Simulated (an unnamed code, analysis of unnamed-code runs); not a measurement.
# Charge state 0 of V_F in NaF (Fm-3m), part 2 of 2

How does the lattice of NaF (Fm-3m) respond to V_F at charge 0, and which states lie at the filling edge? The model is a cell of 54 host atoms with 1 F taken out.

unnamed code; plane-wave PAW DFT, PBEsol; relaxation and single points of a defect supercell.

So far: The structure; Geometry, PBEsol.

### Step 3. Single point

Level of this step: plane-wave PAW DFT, PBEsol; single point of a neutral defect supercell on the structure relaxed with PBEsol; PAW set soft_1 (unnamed code).

This run also reports how far each state near the gap is spread, and the spin density at the nuclei.

q0_M1.point/input.yaml reads:

```yaml
crystal:
  checkpoint: "../q0_M1.relax_smeared.run"
  host: checkpoint
basis:
  ecutwfc: 420
  xc_grid: 2
hamiltonian:
  xc: pbesol
  pseudopotentials: { kind: paw, paw: { folder: soft_1 }, xc_functional: pbe }
kpoints:
  mp_grid: { grid: [1, 1, 1] }
magnetization:
  spin_polarized: true
  initial_magnetization: 1
  spin_locking: { lock_magnetization: hard }
scf:
  occupations: { method: fermi_dirac, width: 0.01 }
  max_iter: 80
output:
  forces: true
  eigenvalues: true
  charged_corrections:
    epsilon: 1.89
    static_epsilon: 5.29
    defect_position: [0.5, 0.5, 0.5]
  eigenstates: { localisation: true }
  populations: true
  efg: {}
  band_densities: [{ bands: [v1, v1] }, { bands: [c1, c1] }]
  write_density: true
  write_potential: true
  volumetric_format: npy
  elf: true
checkpoint:
  read: "../q0_M1.relax_smeared.run"
  write: "../q0_M1.point.run"
  compress: false
  write_wavefunctions: false
  write_every: 100000
```

Run with:

```
dft run input.yaml --threads 4 --pin off --max-ram 7536MiB --backend cpu --events-out ev --progress --plain --runs-dir out
```

Numbers of over 12 decimals in the logs are rounded to 6 here.

Log:

```text
[...]
crystal.checkpoint: the structure is that of <dir>, a `relax` run, at its step 4: its result, under pbesol at a charge of 0 e; 53 atoms read, 0 with a starting moment; crystal.structure_sha256 for this input is
[...]
Crystal: 53 atoms, lattice volume = 669.009 Å³
Basis set: ecut = 420 eV, 13107 PW (Γ), exchange–correlation on 144×144×144 points (8 copies of the dense FFT grid, shifted against one another)
Bands: 266, of which v1, the nominal top of the filled ones, is band 213 counted from 1 (212 counted from 0)
Symmetry: 1 space group operations
[...]
k-points: 1
[...]
Stability of the state it starts from, as read at its close in the collinear treatment: not read negative (Ritz values of 1 − χ₀K, real part plus size of imaginary part, from 1.1 to 1.4, by its mixing steps under no symmetry); [...]
Starting moments: Σ|m| = 1 μB on 53 of 53 sites; this step starts from the density that it was given
[...]
SCF iter   1: F=—  HF=-60727.040587 eV  |F-HF|=—  |Δ(HF+E_count)|=         —  Δρ=6.43e-7 (↑6.26e-7 ↓6.43e-7)  dr2=6.97e-9  dr2_m=9.35e-12  M=1.000 μB ∫|m|=1.029 μB  β_m=0.30  ethr=5.19e-12  ⟨swp⟩=4.0  Hψ=1275  notcnv=0
[...]
SCF iter   2: F=-60727.040587 eV  HF=-60727.040587 eV  |F-HF|=2.32e-9  |Δ(HF+E_count)|=   1.45e-9  Δρ=4.46e-7 (↑4.36e-7 ↓4.46e-7)  dr2=3.76e-9  dr2_m=5.07e-12  M=1.000 μB ∫|m|=1.029 μB  ethr=1.64e-12  ⟨swp⟩=5.5  Hψ=2249  notcnv=0
SCF 1 converged in 2 iterations: F = -60727.040587 eV  dr2 = 3.76e-9
[...]
SCF converged after 2 iterations
[...]
Magnetization: 1.0000 μB (213.0000 up, 212.0000 down)
Absolute magnetization: 1.0307 μB (∫|ρ↑−ρ↓|, with the PAW one-centre terms)
[...]
Per-site moments (μB) at R_I (Å): [(0.000825685, 0.947233), (0.000241918, 0.953528), (0.00135702, 0.953528), [... 50 left out ...]
Free energy (F): -60727.040587 eV
[...]
Internal energy: -60727.040587 eV  (E = F + TS)
E sigma→0 (E₀):  -60727.040587 eV
Fermi energy:    6.088638 (↑ 6.667896, ↓ 3.618909) eV
[...]
--- Forces (eV/Å), atoms counted from 1 ---
  atom   1  Na     0.00004055    -0.00011498    -0.00000587
  atom   2  F     -0.00004879     0.00002195     0.00003311
  [... 7 atoms left out ...]
  atom  10  F     -0.00005060     0.00021652     0.00024089
  [... 1 atom left out ...]
  atom  12  F     -0.00028012     0.00020436    -0.00013363
  [... 3 atoms left out ...]
  atom  16  F     -0.00045371     0.00007865     0.00014412
  [... 5 atoms left out ...]
  atom  22  F      0.00015764    -0.00030516     0.00000464
  [... 5 atoms left out ...]
  atom  28  Na    -0.00019705    -0.00003399    -0.00003306
  [... 3 atoms left out ...]
  atom  32  Na    -0.00008399    -0.00029085     0.00024303
  [... 1 atom left out ...]
  atom  34  Na    -0.00015994    -0.00015443     0.00002500
  [... 9 atoms left out ...]
  atom  44  Na     0.00006595    -0.00027249     0.00012709
  [... 1 atom left out ...]
  atom  46  Na     0.00001250     0.00022752    -0.00021320
  [... 3 atoms left out ...]
  atom  50  Na     0.00042911     0.00035520    -0.00010243
  [... 3 atoms left out ...]
  max |Σ_I F_I| component: 5.58e-5 eV/Å
--- PAW observables at the nuclei: V_zz in 10²¹ V/m², potentials from the cell's mean, atoms counted from 1 ---
  [... 18 lines on atoms farther from the defect left out ...]
  atom  10  F  V_zz =    +0.241617   η = 0.9611   by run symmetry: allowed
            electrostatic potential = -734.804511 V   contact ρ = 3115.569427 e/Å³   contact ρ_s (e/Å³): all electrons +0.321898, valence +0.335155
  [... 2 lines on atoms farther from the defect left out ...]
  atom  12  F  V_zz =    +0.241778   η = 0.9611   by run symmetry: allowed
[...]
atom  16  F  V_zz =    +0.241897   η = 0.9604   by run symmetry: allowed
[...]
atom  22  F  V_zz =    +0.241698   η = 0.9592   by run symmetry: allowed
[...]
atom  28  Na V_zz =    +0.526171   η = 0.0016   by run symmetry: allowed
[...]
atom  32  Na V_zz =    +0.526028   η = 0.0011   by run symmetry: allowed
[...]
atom  34  Na V_zz =    +0.526188   η = 0.0016   by run symmetry: allowed
[...]
atom  44  Na V_zz =    +0.525933   η = 0.0023   by run symmetry: allowed
[...]
atom  46  Na V_zz =    +0.525941   η = 0.0016   by run symmetry: allowed
[...]
atom  50  Na V_zz =    +0.526119   η = 0.0003   by run symmetry: allowed
[...]
--- Band table (eV) ---
[...]
--- Löwdin populations: 53 sites ---
  site symbol       q [e]    m [muB]
     0     Na      8.2156     0.0036
     1      F      7.7418     0.0009
  [... 7 atoms left out ...]
     9      F      7.7437     0.0074
  [... 1 atom left out ...]
    11      F      7.7437     0.0074
  [... 3 atoms left out ...]
    15      F      7.7437     0.0074
  [... 5 atoms left out ...]
    21      F      7.7437     0.0074
  [... 5 atoms left out ...]
    27     Na      8.2989     0.1085
  [... 3 atoms left out ...]
    31     Na      8.2989     0.1085
  [... 1 atom left out ...]
    33     Na      8.2989     0.1085
  [... 9 atoms left out ...]
    43     Na      8.2989     0.1085
  [... 1 atom left out ...]
    45     Na      8.2989     0.1085
  [... 3 atoms left out ...]
    49     Na      8.2989     0.1085
  [... 3 atoms left out ...]
  spilling = 0.003124 (of n_electrons = 425.000000)
--- Band densities, each state counted as filled ---
  window                                       electrons  max residual (eV)  cut levels
  bands: [v1, v1]                    1.000000 + 1.000000             7.7e-5           0
  bands: [c1, c1]                    1.000000 + 1.000000             9.8e-5           0
```

Elapsed: 13 s, on 4 threads of Arm Neoverse V2, shared host; peak memory 1.2 GiB; 48 s of CPU time.

States next to the filling edge at the first k-point, on the run's own zero (eigenstates.tsv). The participation number counts the atoms that a state is spread over, of 53; bands count from 0.

| spin | band | energy (eV) | occupation | participation | largest share on | share |
| --- | --- | --- | --- | --- | --- | --- |
| down | 206 | 0.583 | 1.00 | 13.9 | F2 | 0.13 |
| down | 207 | 0.583 | 1.00 | 13.7 | F47 | 0.14 |
| down | 208 | 0.583 | 1.00 | 13.7 | F20 | 0.14 |
| down | 209 | 0.746 | 1.00 | 26.2 | F2 | 0.05 |
| down | 210 | 0.746 | 1.00 | 26.2 | F4 | 0.05 |
| down | 211 | 0.746 | 1.00 | 26.3 | F20 | 0.05 |
| down | 212 | 6.481 | 0.00 | 28.3 | Na28 | 0.07 |
| down | 213 | 8.181 | 0.00 | 27.4 | Na28 | 0.07 |
| down | 214 | 9.595 | 0.00 | 30.6 | Na34 | 0.06 |
| down | 215 | 9.595 | 0.00 | 24.9 | Na28 | 0.10 |
| down | 216 | 9.595 | 0.00 | 29.0 | Na32 | 0.07 |
| up | 207 | 0.580 | 1.00 | 13.4 | F47 | 0.14 |
| up | 208 | 0.581 | 1.00 | 13.4 | F20 | 0.14 |
| up | 209 | 0.742 | 1.00 | 26.1 | F2 | 0.05 |
| up | 210 | 0.742 | 1.00 | 26.0 | F4 | 0.05 |
| up | 211 | 0.742 | 1.00 | 26.1 | F20 | 0.05 |
| up | 212 | 5.696 | 1.00 | 13.3 | Na28 | 0.11 |
| up | 213 | 7.640 | 0.00 | 46.6 | Na28 | 0.04 |
| up | 214 | 9.337 | 0.00 | 19.4 | Na34 | 0.12 |
| up | 215 | 9.337 | 0.00 | 20.0 | Na28 | 0.12 |
| up | 216 | 9.337 | 0.00 | 21.0 | Na32 | 0.11 |
| up | 217 | 9.830 | 0.00 | 32.8 | F22 | 0.05 |

Under PBEsol at the zone centre alone, the highest filled state is spin up, spread over 13 of 53 atoms, and the lowest empty one, 0.79 eV above it, is spin down, spread over 28 of 53 atoms.

Valence electrons by atom (Löwdin), nearest atoms first, with the excess over far atoms of the same element, which can also hold differences between inequivalent host sites (the log counts sites from 0):

| atom | distance from the centre (Å) | electrons | excess |
| --- | --- | --- | --- |
| Na32 | 2.39 | 8.299 | 0.084 |
| Na28 | 2.39 | 8.299 | 0.084 |
| Na34 | 2.40 | 8.299 | 0.084 |
| Na44 | 2.40 | 8.299 | 0.084 |
| Na46 | 2.40 | 8.299 | 0.084 |
| Na50 | 2.40 | 8.299 | 0.084 |
| F10 | 3.27 | 7.744 | 0.001 |
| F12 | 3.27 | 7.744 | 0.001 |

The atoms' spheres hold 0.14 of the 1 μB, none over 0.02 μB.

Isotropic hyperfine couplings from the contact spin densities (Fermi contact term with core polarisation, no dipolar part), the largest:

| atom | isotope | distance from the centre (Å) | contact spin density (e/Å³) | A (MHz) |
| --- | --- | --- | --- | --- |
| F22 | 19F | 3.27 | 0.322 | 200.7 |
| F12 | 19F | 3.27 | 0.322 | 200.7 |
| F24 | 19F | 3.27 | 0.322 | 200.7 |
| F29 | 19F | 3.28 | 0.322 | 200.7 |
| F10 | 19F | 3.27 | 0.322 | 200.7 |
| F26 | 19F | 3.27 | 0.322 | 200.7 |
| F33 | 19F | 3.28 | 0.322 | 200.7 |
| F31 | 19F | 3.27 | 0.322 | 200.7 |
| F43 | 19F | 3.28 | 0.322 | 200.7 |
| F16 | 19F | 3.27 | 0.322 | 200.7 |

Spin density in the ac plane at fractional y = 0.500, through the centre, with atoms of F within 0.45 Å of it.

Values in units of 1e-2 e/Å³, 13 rows by 16 columns, each cell a mean:
```
 0.1  0.1  0.1  0.0  0.1  0.1  0.1  0.1  0.1  0.1  0.1  0.0  0.0  0.0  0.1  0.1
 0.1  0.0 -0.2  0.1  0.0  0.1  0.0  0.0 -0.1  0.1  0.1  0.0  0.0  0.0  0.0  0.1
 0.1  0.0  0.4  1.2  0.0  0.2  0.2  0.5  1.1  0.0  0.0  0.0  0.0  0.0  0.0  0.0
 0.1  0.1  0.0  0.1  0.3  0.8  1.0  0.7  0.3  0.1  0.1  0.1  0.0  0.0  0.0  0.0
 0.1  0.0  0.1  0.3  0.8  1.7  2.5  2.6  1.8  0.9  0.3  0.1  0.0  0.1  0.1  0.1
 0.1  0.0  0.1  0.2  0.7  2.0  3.6  4.3  3.9  2.5  1.0  0.2  0.2  0.0  0.1  0.1
 0.1  0.1  0.0  1.2  0.2  1.3  3.1  4.5  4.9  3.9  2.2  0.7  0.5  0.9 -0.1  0.1
 0.1  0.1  0.0  0.0  0.0  0.5  1.6  3.0  3.9  3.7  2.6  1.2  0.3  0.1  0.0  0.1
 0.1  0.1  0.1  0.1  0.1  0.1  0.4  1.0  1.8  2.2  1.7  0.9  0.3  0.1  0.1  0.1
 0.0  0.0  0.0  0.0  0.1  0.1  0.0  0.2  0.3  0.6  0.7  0.3  0.1  0.1  0.0  0.1
 0.0  0.0  0.0  0.0  0.0  0.1  0.0  0.4  1.1  0.1  0.2  0.1  0.6  1.0 -0.1  0.1
 0.1  0.0  0.0  0.0  0.0  0.1  0.1  0.0 -0.1  0.0  0.0  0.1  0.0 -0.1  0.0  0.1
 0.1  0.1  0.1  0.0  0.0  0.1  0.1  0.1  0.1  0.1  0.1  0.1  0.1  0.1  0.1  0.1
```
Columns run along a (9.8 Å), rows up along c (9.8 Å). Atoms in or near the plane, at fractional coordinates: F at (0.17, 0.17), F at (0.17, 0.50), F at (0.17, 0.83), F at (0.50, 0.17), F at (0.50, 0.83), F at (0.83, 0.17), F at (0.83, 0.50), F at (0.83, 0.83).

Electrostatic potential energy in the ac plane at fractional y = 0.500, through the centre, with atoms of F within 0.45 Å of it. With pseudopotentials it is smooth inside the atoms' cores, unlike the true potential.

Ten even steps from '_' (-39 eV) to '@' (8 eV), each cell a mean:
```
@@@@@@@@@@@@@@@@@@@@@@@@@@@@@@@@@@@@@@@@@@@@@@@@@@@@@@@@
@@@@@@%%@@@@@@@@@@@@@@@@@@%%@@@@@@@@@@@@@@@@%%@@@@@@@@@@
@@@@%%--::++@@@@@@@@@@@@==::==%%@@@@@@@@@@**::--##@@@@@@
@@@@%%::____++@@@@@@@@@@==____--%%@@@@@@@@**..__..##@@@@
@@@@@@##..__::%%@@@@@@@@%%--__..**@@@@@@@@@@++____==@@@@
@@@@@@@@%%++**@@@@@@@@@@@@@@**++%%@@@@@@@@@@@@##++##@@@@
@@@@@@@@@@@@@@@@@@@@@@@@@@@@@@@@@@@@@@@@@@@@@@@@@@@@@@@@
@@@@@@@@@@@@@@@@@@@@@@@@@@@@@@@@@@@@@@@@@@@@@@@@@@@@@@@@
@@@@@@@@@@@@@@@@@@@@@@@@@@@@@@@@@@@@@@@@@@@@@@@@@@@@@@@@
@@@@@@%%@@@@@@@@@@@@@@@@@@@@@@@@@@@@@@@@@@@@%%@@@@@@@@@@
@@@@%%--::++@@@@@@@@@@@@@@@@@@@@@@@@@@@@@@**::::##@@@@@@
@@@@%%::____++@@@@@@@@@@@@@@@@@@@@@@@@@@@@**..__..##@@@@
@@@@@@##..__::%%@@@@@@@@@@@@@@@@@@@@@@@@@@@@++____==@@@@
@@@@@@@@%%++**@@@@@@@@@@@@@@@@@@@@@@@@@@@@@@@@##++##@@@@
@@@@@@@@@@@@@@@@@@@@@@@@@@@@@@@@@@@@@@@@@@@@@@@@@@@@@@@@
@@@@@@@@@@@@@@@@@@@@@@@@@@@@@@@@@@@@@@@@@@@@@@@@@@@@@@@@
@@@@@@@@@@@@@@@@@@@@@@@@@@@@@@@@@@@@@@@@@@@@@@@@@@@@@@@@
@@@@@@%%%%@@@@@@@@@@@@@@@@%%@@@@@@@@@@@@@@@@%%@@@@@@@@@@
@@@@%%--::++@@@@@@@@@@@@==::==%%@@@@@@@@@@**::--##@@@@@@
@@@@%%::____++@@@@@@@@@@==____--%%@@@@@@@@##..__..##@@@@
@@@@@@##..__::%%@@@@@@@@%%--__..**@@@@@@@@@@++____==@@@@
@@@@@@@@%%++**@@@@@@@@@@@@@@**++%%@@@@@@@@@@@@##++##@@@@
@@@@@@@@@@@@@@@@@@@@@@@@@@@@@@@@@@@@@@@@@@@@@@@@@@@@@@@@
@@@@@@@@@@@@@@@@@@@@@@@@@@@@@@@@@@@@@@@@@@@@@@@@@@@@@@@@
```
Columns run along a (9.8 Å; values clipped at the 3rd and 97th percentile), rows up along c (9.8 Å). Atoms in or near the plane, at fractional coordinates: F at (0.17, 0.17), F at (0.17, 0.50), F at (0.17, 0.83), F at (0.50, 0.17), F at (0.50, 0.83), F at (0.83, 0.17), F at (0.83, 0.50), F at (0.83, 0.83).

ELF in the ac plane at fractional y = 0.500, through the centre, with atoms of F within 0.45 Å of it. It is the smooth field of the valence electrons, not physical close to the nuclei.

Values, 13 rows by 16 columns, each cell a mean:
```
0.14 0.46 0.42 0.15 0.01 0.06 0.38 0.48 0.24 0.03 0.02 0.26 0.49 0.34 0.07 0.01
0.20 0.74 0.72 0.69 0.24 0.07 0.60 0.76 0.72 0.42 0.04 0.40 0.78 0.72 0.59 0.10
0.04 0.45 0.72 0.75 0.59 0.07 0.26 0.71 0.71 0.73 0.19 0.12 0.62 0.70 0.78 0.39
0.02 0.04 0.29 0.51 0.41 0.09 0.04 0.20 0.48 0.49 0.15 0.01 0.09 0.39 0.54 0.29
0.08 0.25 0.20 0.06 0.05 0.12 0.37 0.40 0.20 0.05 0.03 0.13 0.26 0.14 0.04 0.02
0.22 0.72 0.75 0.54 0.12 0.19 0.82 0.97 0.87 0.37 0.06 0.41 0.76 0.72 0.40 0.04
0.09 0.61 0.68 0.73 0.52 0.13 0.63 0.98 0.99 0.89 0.28 0.25 0.72 0.64 0.76 0.31
0.02 0.12 0.52 0.71 0.54 0.09 0.10 0.56 0.89 0.87 0.38 0.05 0.24 0.61 0.71 0.39
0.03 0.09 0.07 0.11 0.09 0.03 0.08 0.13 0.20 0.23 0.13 0.09 0.10 0.07 0.12 0.07
0.20 0.63 0.64 0.34 0.04 0.08 0.52 0.67 0.47 0.11 0.04 0.36 0.66 0.57 0.20 0.02
0.14 0.70 0.68 0.73 0.39 0.06 0.54 0.74 0.69 0.58 0.08 0.32 0.76 0.66 0.71 0.20
0.03 0.27 0.69 0.77 0.61 0.08 0.13 0.59 0.75 0.73 0.22 0.05 0.44 0.73 0.77 0.43
0.02 0.02 0.11 0.29 0.24 0.04 0.02 0.06 0.24 0.29 0.09 0.02 0.03 0.18 0.31 0.17
```
Columns run along a (9.8 Å), rows up along c (9.8 Å). Atoms in or near the plane, at fractional coordinates: F at (0.17, 0.17), F at (0.17, 0.50), F at (0.17, 0.83), F at (0.50, 0.17), F at (0.50, 0.83), F at (0.83, 0.17), F at (0.83, 0.50), F at (0.83, 0.83).

From the caveats of place-levels on the PBEsol run of this state at the zone centre alone, each cut to its opening words:

- charge 0 (1 μB): its only k-point is the zone centre, where a defect's energies can be off by tenths of an eV or more
- charge 0 (1 μB): its alignment with the host at atomic sites is doubtful: the cell is too small to show whether the defect's potential has decayed: take a larger one

### Step 4. What came out

- charge: 0
- total moment: 1.00 μB, locked in the input
- energy gained in the first finished relaxation of this state as set up: 0.31 eV, from the randomly displaced start
- largest displacement from the ideal sites: 0.08 Å
- atoms nearest to the centre: Na 2.39, Na 2.39, Na 2.40, Na 2.40, Na 2.40, Na 2.40 Å
- highest filled state at the first k-point: spin up, spread over 13 of 53 atoms
- lowest empty state at the first k-point: 0.79 eV above it, spin down, spread over 28 of 53 atoms
- largest contact hyperfine coupling: 201 MHz (19F, F22)

At charge 0 the cell relaxes by 0.31 eV from its start (a figure that depends in part on that start) in its first finished relaxation; after the last one (PBEsol) atoms stand up to 0.08 Å from the ideal sites; at the first k-point the highest filled state is spread over 13 of 53 atoms and the lowest empty one lies 0.79 eV above it. place-levels (PBEsol) holds charge 0 at 1 μB, and puts (+1/0) at 4.69 eV above the valence top, with a gap of 6.20 eV. The energy fell by 0.308 eV from the randomly displaced start; against the sites as typed, Na34 ends farthest off, by 0.08 Å, once the mean shift is taken out. What this leaves open: sampling at the zone centre alone can move energies of charged and open-shell states by tenths of an eV or more in cells of this size; PBEsol makes the gap too small and tends to spread out bound carriers.

[Logs are printed without paths, hosts, clocks, repeated set-up lines and the standing remarks that a program may print on its own settings, such as how far it seeks lower states.]

[Hosts, paths, dates, database ids (printed as entryN), source tags and the programs' standing remarks are cut or masked in the printed files.]

[A defect's name tells the site on which it was built; relaxed atoms can leave that site.]

[For some hosts the program warned that the k-mesh of the response run may be too coarse for force constants and the static dielectric constant; such warnings are not shown here.]
